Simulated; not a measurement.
## Cost against accuracy in the optics of BN (Qingsongite)

Aim: to see which settings the spectrum of BN (Qingsongite) depends on, and what each costs.

Calculated with an electronic-structure code; DFT, PBE, plane-wave PAW, default files, scalar-relativistic, independent-particle optical response without local fields.

**1. The starting structure**

It takes space group F-43m (No. 216, cubic). The conventional cell has a = 3.615 Å, b = 3.615 Å, c = 3.615 Å, α = 90.00°, β = 90.00°, γ = 90.00°. Nearest to N lie 4 B at 1.57 Å. Nearest to B lie 4 N at 1.57 Å. Farther neighbours and most contacts between anions are not listed.

**2. Spectrum**

With the density converged, the vertical transitions are summed over the zone.

Input file input.yaml:

```yaml
crystal:
  lattice:
    - [0.0, 1.8075, 1.8075]
    - [1.8075, 0.0, 1.8075]
    - [1.8075, 1.8075, 0.0]
  atoms:
    - { symbol: "N", position: [0.75, 0.75, 0.75] }
    - { symbol: B, position: [0.0, 0.0, 0.0] }
kpoints:
  mp_grid: { grid: [11, 11, 11] }
scf:
  occupations: { method: fixed }
hamiltonian:
  xc: pbe
  pseudopotentials: { kind: paw }
output:
  optics:
    e_range: [0, 14]
    de: 0.05
    sigma: 0.1
    nscf_kmesh: { grid: [12, 12, 12] }
    bands: { spectra_wanted_up_to: 14 }
```

On the command line:

```
> dft run input.yaml --threads 4 --pin off --max-ram 8192MiB --backend cpu --events-out ev --progress --plain --runs-dir out
```

Numbers of over 12 decimals in the logs are rounded to 6 here.

The log of the run:

```text
[...]
Crystal: 2 atoms, lattice volume = 11.810 Å³
Basis set: ecut = 420 eV, 259 PW (Γ)
Bands: 8, of which v1, the nominal top of the filled ones, is band 4 counted from 1 (3 counted from 0)
[...]
Space group: F-43m (ITA 216), of the structure as read, at distance tolerance 2.3e-5 Å
k-points: 56 of 1331 (time reversal used)
[...]
preconditioner: auto → none  [insulator: Δε(μ)=4.578 eV  Ē_g=20.012 eV  n_scr=0 (ndim 8)  ℏωp=30.6 eV  f_vac=0.000  ε∞_Penn≈3.3]
[...]
SCF 1 converged in 7 iterations: F = -542.274911 eV  dr2 = 1.98e-12
[...]
SCF converged after 7 iterations
Free energy (F): -542.274911 eV
[...]
Fermi energy:    11.179540 eV
[...]
(head of the table of spectra)
# eps_inf(xx yy zz) = 4.708513 4.708513 4.708513
# eps_inf_bands = all
# eps_inf_summed_bands(xx yy zz) = 4.612233 4.612233 4.612233
# eps_inf_completed(xx yy zz) = 4.708513 4.708513 4.708513
# k_sum = mesh_cells
# eps2_relative_error = 0.0012
# eps_inf_relative_error = 0.0056
# f_sum_n_eff(xx yy zz) = 5.952418 5.952418 5.952418 of n_electrons = 8.000000
# f_sum_n_eff_momentum_only(xx yy zz) = 6.503576 6.503576 6.503576
# n_bands = 10
# n_bands_set_by = photon_energy
# valid_up_to_ev = 22.668995
# evaluated_top_ev = 48.550000
# all_electron_strengths = true
# band_completion = completed
# lanczos_steps = 5
# wanted_up_to_ev = 14.000000
# change_inside_cells = 0.0004 (estimated)
```

The job ended after 10 s (4 threads of Intel Xeon at 2.50GHz (Skylake/Cascade Lake), shared host; peak memory 0.46 GiB; 16 s of CPU time).

Numbers from this step:

| Item | Value |
| --- | --- |
| electronic dielectric constant ε∞, mean over x, y and z (by symmetry where fewer were run) | 4.709 |
| absorption onset, first axis (α over 10⁴ cm⁻¹, or the direct gap if that lies higher) | 8.831 eV |
| main peak of Im epsilon, first axis | 12.01 eV |
| least direct gap on the mesh | 8.831 eV |
| bands summed | 10 |
| spectra valid up to | 22.67 eV |
| program's estimate of the k-sum error in Im epsilon | 0.12 % |
| electrons in the f-sum | 5.952 |

Im ε, any direction against photon energy; read off at these points:

```tsv
photon energy (eV)	Im ε, any direction
8.5	0
9.0	1.78
9.5	4.49
10.0	8.06
10.5	8.53
11.0	10.1
11.5	13.2
12.0	18.2
12.5	12.2
13.0	8.55
13.5	6.67
14.0	5.47
```

The Im ε, any direction has its highest peak at 12 eV. 

**3. Scissors of 0.4 eV**

The gap is opened by hand; the transitions move up and the static response falls.

Edit input.yaml of step 2 so:

```diff
@@ -20,2 +20,3 @@
     sigma: 0.1
+    scissors: 0.4
     nscf_kmesh: { grid: [12, 12, 12] }
```

The log of the run:

```text
[...]
Crystal: 2 atoms, lattice volume = 11.810 Å³
Basis set: ecut = 420 eV, 259 PW (Γ)
Bands: 8, of which v1, the nominal top of the filled ones, is band 4 counted from 1 (3 counted from 0)
[...]
k-points: 56 of 1331 (time reversal used)
[...]
SCF 1 converged in 7 iterations: F = -542.274911 eV  dr2 = 1.98e-12
[...]
SCF converged after 7 iterations
Free energy (F): -542.274911 eV
[...]
Fermi energy:    11.179540 eV
[...]
(head of the table of spectra)
# eps_inf(xx yy zz) = 4.596452 4.596452 4.596452
# eps_inf_bands = all
# eps_inf_summed_bands(xx yy zz) = 4.501134 4.501134 4.501134
# eps_inf_completed(xx yy zz) = 4.596452 4.596452 4.596452
# k_sum = mesh_cells
# eps2_relative_error = 0.0012
# eps_inf_relative_error = 0.0056
# f_sum_n_eff(xx yy zz) = 5.952418 5.952418 5.952418 of n_electrons = 8.000000
# f_sum_n_eff_momentum_only(xx yy zz) = 6.503576 6.503576 6.503576
# n_bands = 10
# n_bands_set_by = photon_energy
# valid_up_to_ev = 23.068995
# evaluated_top_ev = 48.950000
# all_electron_strengths = true
# band_completion = completed
# lanczos_steps = 5
# wanted_up_to_ev = 14.000000
# change_inside_cells = 0.0004 (estimated)
```

Run time: 10 s. Hardware: 4 threads; peak memory 0.46 GiB.

Read-outs, printed or worked out from the files:

```
electronic dielectric constant ε∞, mean over x, y and z (by symmetry where fewer were run) : 4.596
absorption onset, first axis (α over 10⁴ cm⁻¹, or the direct gap if that lies higher)      : 9.231 eV
main peak of Im epsilon, first axis                                                        : 12.41 eV
least direct gap on the mesh                                                               : 9.231 eV
spectra valid up to                                                                        : 23.07 eV
```

The runs together. Table of Im ε by photon energy; read off at these points:

```tsv
photon energy (eV)	base run	scissors of 0.4 eV
8.50	0	0
9.00	1.78	5.1e-4
9.50	4.49	2.16
10.00	8.06	5.36
10.50	8.53	8.03
11.00	10.1	8.75
11.50	13.2	10.6
12.00	18.2	14.0
12.40	13.8	18.2
12.50	12.2	18.0
13.00	8.55	11.4
13.50	6.67	8.08
14.00	5.47	6.39
```

ε∞ goes from 4.71 to 4.60, the least direct gap goes from 8.83 to 9.23 eV, the onset goes from 8.83 to 9.23 eV and the main peak goes from 12.0 to 12.4 eV, at about the same cost.

**4. Scissors of 0.8 eV**

A scissors shift moves all empty bands up rigidly, as a cheap stand-in for the quasiparticle correction.

Edit input.yaml of step 3 so:

```diff
@@ -20,3 +20,3 @@
     sigma: 0.1
-    scissors: 0.4
+    scissors: 0.8
     nscf_kmesh: { grid: [12, 12, 12] }
```

The log of the run:

```text
[...]
Crystal: 2 atoms, lattice volume = 11.810 Å³
Basis set: ecut = 420 eV, 259 PW (Γ)
Bands: 8, of which v1, the nominal top of the filled ones, is band 4 counted from 1 (3 counted from 0)
[...]
k-points: 56 of 1331 (time reversal used)
[...]
SCF 1 converged in 7 iterations: F = -542.274911 eV  dr2 = 1.98e-12
[...]
SCF converged after 7 iterations
Free energy (F): -542.274911 eV
[...]
Fermi energy:    11.179540 eV
[...]
(head of the table of spectra)
# eps_inf(xx yy zz) = 4.491294 4.491294 4.491294
# eps_inf_bands = all
# eps_inf_summed_bands(xx yy zz) = 4.396919 4.396919 4.396919
# eps_inf_completed(xx yy zz) = 4.491294 4.491294 4.491294
# k_sum = mesh_cells
# eps2_relative_error = 0.0012
# eps_inf_relative_error = 0.0056
# f_sum_n_eff(xx yy zz) = 5.952418 5.952418 5.952418 of n_electrons = 8.000000
# f_sum_n_eff_momentum_only(xx yy zz) = 6.503576 6.503576 6.503576
# n_bands = 10
# n_bands_set_by = photon_energy
# valid_up_to_ev = 23.468995
# evaluated_top_ev = 49.350000
# all_electron_strengths = true
# band_completion = completed
# lanczos_steps = 5
# wanted_up_to_ev = 14.000000
# change_inside_cells = 0.0004 (estimated)
```

Elapsed: 8.3 s, on 4 threads; peak memory 0.46 GiB.

Numbers from this step:

```
electronic dielectric constant ε∞, mean over x, y and z (by symmetry where fewer were run) : 4.491
absorption onset, first axis (α over 10⁴ cm⁻¹, or the direct gap if that lies higher)      : 9.631 eV
main peak of Im epsilon, first axis                                                        : 12.81 eV
least direct gap on the mesh                                                               : 9.631 eV
spectra valid up to                                                                        : 23.47 eV
```

The runs together. The Im ε by photon energy; read off at these points:

```tsv
photon energy (eV)	base run	scissors of 0.8 eV
8.50	0	0
9.00	1.78	0
9.50	4.49	0.0323
10.00	8.06	2.48
10.50	8.53	6.35
11.00	10.1	8.05
11.50	13.2	9.02
12.00	18.2	11.2
12.50	12.2	14.9
12.80	9.78	18.2
13.00	8.55	17.3
13.50	6.67	10.6
14.00	5.47	7.66
```

ε∞ goes from 4.71 to 4.49, the least direct gap goes from 8.83 to 9.63 eV, the onset goes from 8.83 to 9.63 eV and the main peak goes from 12.0 to 12.8 eV, at about the same cost.

**5. Scissors of 1.2 eV**

Edit input.yaml of step 4 so:

```diff
@@ -20,3 +20,3 @@
     sigma: 0.1
-    scissors: 0.8
+    scissors: 1.2
     nscf_kmesh: { grid: [12, 12, 12] }
```

The log of the run:

```text
[...]
Crystal: 2 atoms, lattice volume = 11.810 Å³
Basis set: ecut = 420 eV, 259 PW (Γ)
Bands: 8, of which v1, the nominal top of the filled ones, is band 4 counted from 1 (3 counted from 0)
[...]
k-points: 56 of 1331 (time reversal used)
[...]
SCF 1 converged in 7 iterations: F = -542.274911 eV  dr2 = 1.98e-12
[...]
SCF converged after 7 iterations
Free energy (F): -542.274911 eV
[...]
Fermi energy:    11.179540 eV
[...]
(head of the table of spectra)
# eps_inf(xx yy zz) = 4.392402 4.392402 4.392402
# eps_inf_bands = all
# eps_inf_summed_bands(xx yy zz) = 4.298949 4.298949 4.298949
# eps_inf_completed(xx yy zz) = 4.392402 4.392402 4.392402
# k_sum = mesh_cells
# eps2_relative_error = 0.0012
# eps_inf_relative_error = 0.0056
# f_sum_n_eff(xx yy zz) = 5.952418 5.952418 5.952418 of n_electrons = 8.000000
# f_sum_n_eff_momentum_only(xx yy zz) = 6.503576 6.503576 6.503576
# n_bands = 10
# n_bands_set_by = photon_energy
# valid_up_to_ev = 23.868995
# evaluated_top_ev = 49.750000
# all_electron_strengths = true
# band_completion = completed
# lanczos_steps = 5
# wanted_up_to_ev = 14.000000
# change_inside_cells = 0.0004 (estimated)
```

It took 9.1 s on 4 threads; peak memory 0.46 GiB.

This step gave:

| Item | Value |
| --- | --- |
| electronic dielectric constant ε∞, mean over x, y and z (by symmetry where fewer were run) | 4.392 |
| absorption onset, first axis (α over 10⁴ cm⁻¹, or the direct gap if that lies higher) | 10.03 eV |
| main peak of Im epsilon, first axis | 13.21 eV |
| least direct gap on the mesh | 10.03 eV |
| spectra valid up to | 23.87 eV |

The runs together. The Im ε by photon energy; read off at these points:

```tsv
photon energy (eV)	base run	scissors of 1.2 eV
8.50	0	0
9.00	1.78	0
9.50	4.49	0
10.00	8.06	0.380
10.50	8.53	2.86
11.00	10.1	7.57
11.50	13.2	8.16
12.00	18.2	9.34
12.50	12.2	11.8
13.00	8.55	16.1
13.20	7.66	18.2
13.50	6.67	15.9
14.00	5.47	9.78
```

ε∞ goes from 4.71 to 4.39, the least direct gap goes from 8.83 to 10.0 eV and the onset goes from 8.83 to 10.0 eV, at about the same cost.

**6. Scissors of 1.6 eV**

Edit input.yaml of step 5 so:

```diff
@@ -20,3 +20,3 @@
     sigma: 0.1
-    scissors: 1.2
+    scissors: 1.6
     nscf_kmesh: { grid: [12, 12, 12] }
```

The log of the run:

```text
[...]
Crystal: 2 atoms, lattice volume = 11.810 Å³
Basis set: ecut = 420 eV, 259 PW (Γ)
Bands: 8, of which v1, the nominal top of the filled ones, is band 4 counted from 1 (3 counted from 0)
[...]
k-points: 56 of 1331 (time reversal used)
[...]
SCF 1 converged in 7 iterations: F = -542.274911 eV  dr2 = 1.98e-12
[...]
SCF converged after 7 iterations
Free energy (F): -542.274911 eV
[...]
Fermi energy:    11.179540 eV
[...]
(head of the table of spectra)
# eps_inf(xx yy zz) = 4.299216 4.299216 4.299216
# eps_inf_bands = all
# eps_inf_summed_bands(xx yy zz) = 4.206665 4.206665 4.206665
# eps_inf_completed(xx yy zz) = 4.299216 4.299216 4.299216
# k_sum = mesh_cells
# eps2_relative_error = 0.0012
# eps_inf_relative_error = 0.0056
# f_sum_n_eff(xx yy zz) = 5.952418 5.952418 5.952418 of n_electrons = 8.000000
# f_sum_n_eff_momentum_only(xx yy zz) = 6.503576 6.503576 6.503576
# n_bands = 10
# n_bands_set_by = photon_energy
# valid_up_to_ev = 24.268995
# evaluated_top_ev = 50.150000
# all_electron_strengths = true
# band_completion = completed
# lanczos_steps = 5
# wanted_up_to_ev = 14.000000
# change_inside_cells = 0.0004 (estimated)
```

The job ended after 9.6 s (4 threads; peak memory 0.46 GiB).

Read-outs, printed or worked out from the files:

- electronic dielectric constant ε∞, mean over x, y and z (by symmetry where fewer were run): 4.299
- absorption onset, first axis (α over 10⁴ cm⁻¹, or the direct gap if that lies higher): 10.43 eV
- main peak of Im epsilon, first axis: 13.61 eV
- least direct gap on the mesh: 10.43 eV
- spectra valid up to: 24.27 eV

The Im ε has structure finer than the step of the table below, so its rows give means over 0.5 eV, whole bins alone (the curve runs from 0 to 14 eV). Peaks (eV: height): base run 12.00: 18.2; scissors of 1.6 eV 13.60: 18.2.

The runs together. Table of Im ε by photon energy; means over each step:

```tsv
photon energy (eV)	base run	scissors of 1.6 eV
8.0	0	0
8.5	0.0105	0
9.0	1.60	0
9.5	4.53	0
10.0	7.96	3.1e-4
10.5	8.56	1.11
11.0	10.2	3.76
11.5	13.3	7.62
12.0	17.4	8.37
12.5	12.8	9.76
13.0	8.64	12.5
13.5	6.69	16.9
```

ε∞ goes from 4.71 to 4.30, the least direct gap goes from 8.83 to 10.4 eV and the onset goes from 8.83 to 10.4 eV, at about the same cost.

**7. Scissors of 2 eV**

Edit input.yaml of step 6 so:

```diff
@@ -20,3 +20,3 @@
     sigma: 0.1
-    scissors: 1.6
+    scissors: 2.0
     nscf_kmesh: { grid: [12, 12, 12] }
```

The log of the run:

```text
[...]
Crystal: 2 atoms, lattice volume = 11.810 Å³
Basis set: ecut = 420 eV, 259 PW (Γ)
Bands: 8, of which v1, the nominal top of the filled ones, is band 4 counted from 1 (3 counted from 0)
[...]
k-points: 56 of 1331 (time reversal used)
[...]
SCF 1 converged in 7 iterations: F = -542.274911 eV  dr2 = 1.98e-12
[...]
SCF converged after 7 iterations
Free energy (F): -542.274911 eV
[...]
Fermi energy:    11.179540 eV
[...]
(head of the table of spectra)
# eps_inf(xx yy zz) = 4.211422 4.211422 4.211422
# eps_inf_bands = all
# eps_inf_summed_bands(xx yy zz) = 4.073239 4.073239 4.073239
# eps_inf_completed(xx yy zz) = 4.211422 4.211422 4.211422
# k_sum = mesh_cells
# eps2_relative_error = 0.0012
# eps_inf_relative_error = 0.0059
# f_sum_n_eff(xx yy zz) = 5.582354 5.582354 5.582354 of n_electrons = 8.000000
# f_sum_n_eff_momentum_only(xx yy zz) = 6.235010 6.235010 6.235010
# n_bands = 9
# n_bands_set_by = photon_energy
# valid_up_to_ev = 22.241312
# evaluated_top_ev = 47.450000
# all_electron_strengths = true
# band_completion = completed
# lanczos_steps = 6
# wanted_up_to_ev = 14.000000
# change_inside_cells = 0.0006 (estimated)
```

Run time: 8.2 s. Hardware: 4 threads; peak memory 0.45 GiB.

Read-outs, printed or worked out from the files:

- electronic dielectric constant ε∞, mean over x, y and z (by symmetry where fewer were run): 4.211
- absorption onset, first axis (α over 10⁴ cm⁻¹, or the direct gap if that lies higher): 10.83 eV
- least direct gap on the mesh: 10.83 eV
- bands summed: 9
- spectra valid up to: 22.24 eV
- electrons in the f-sum: 5.582

The runs together. Im ε against photon energy; read off at these points:

```tsv
photon energy (eV)	base run	scissors of 2 eV
8.5	0	0
9.0	1.78	0
9.5	4.49	0
10.0	8.06	0
10.5	8.53	0
11.0	10.1	1.78
11.5	13.2	4.49
12.0	18.2	8.06
12.5	12.2	8.53
13.0	8.55	10.1
13.5	6.67	13.2
14.0	5.47	18.2
```

ε∞ goes from 4.71 to 4.21, the least direct gap goes from 8.83 to 10.8 eV and the onset goes from 8.83 to 10.8 eV, at about the same cost.

**8. The ladder**

Times are for 4 threads of Intel Xeon at 2.50GHz (Skylake/Cascade Lake), shared host. Results by setting:

```tsv
no.	run	electronic dielectric constant ε∞, mean over x, y and z (by symmetry where fewer were run)	absorption onset, first axis (α over 10⁴ cm⁻¹, or the direct gap if that lies higher) (eV)	time	memory (GiB)
1	spectrum	4.709	8.831	10 s	0.46
2	scissors of 0.4 eV	4.596	9.231	10 s	0.46
3	scissors of 0.8 eV	4.491	9.631	8.3 s	0.46
4	scissors of 1.2 eV	4.392	10.03	9.1 s	0.46
5	scissors of 1.6 eV	4.299	10.43	9.6 s	0.46
6	scissors of 2 eV	4.211	10.83	8.2 s	0.45
```

**9. Summary of results**

```json
{
  "electronic dielectric constant ε∞, mean over x, y and z (by symmetry where fewer were run) (independent particles)": "4.71",
  "absorption onset, first axis (α over 10⁴ cm⁻¹, or the direct gap if that lies higher)": "8.83 eV",
  "main peak of Im epsilon, first axis": "12.0 eV"
}
```

What this shows: ε∞ moves most in “scissors of 2 eV” (-11 %), “scissors of 1.6 eV” (-9 %) and “scissors of 1.2 eV” (-7 %). Lines 0.1 eV wide carry a tail of absorption under the direct gap, past the threshold already at 8.72 eV. Across the runs of step 8 the electronic dielectric constant ε∞, mean over x, y and z (by symmetry where fewer were run) runs from 4.21 (scissors of 2 eV) to 4.71 (spectrum). Excitons and phonon-assisted transitions are missing, and so are local fields; PBE gaps are as a rule too small, which pulls the onset down and ε∞ up. In the base run ε includes the program's bounded estimate of what the bands above those summed add.

[Logs are printed without paths, hosts, clocks, repeated set-up lines and the standing remarks that a program may print on its own settings, such as how far it seeks lower states.]

[Hosts, paths, dates, database ids (printed as entryN), source tags and the programs' standing remarks are cut or masked in the printed files.]
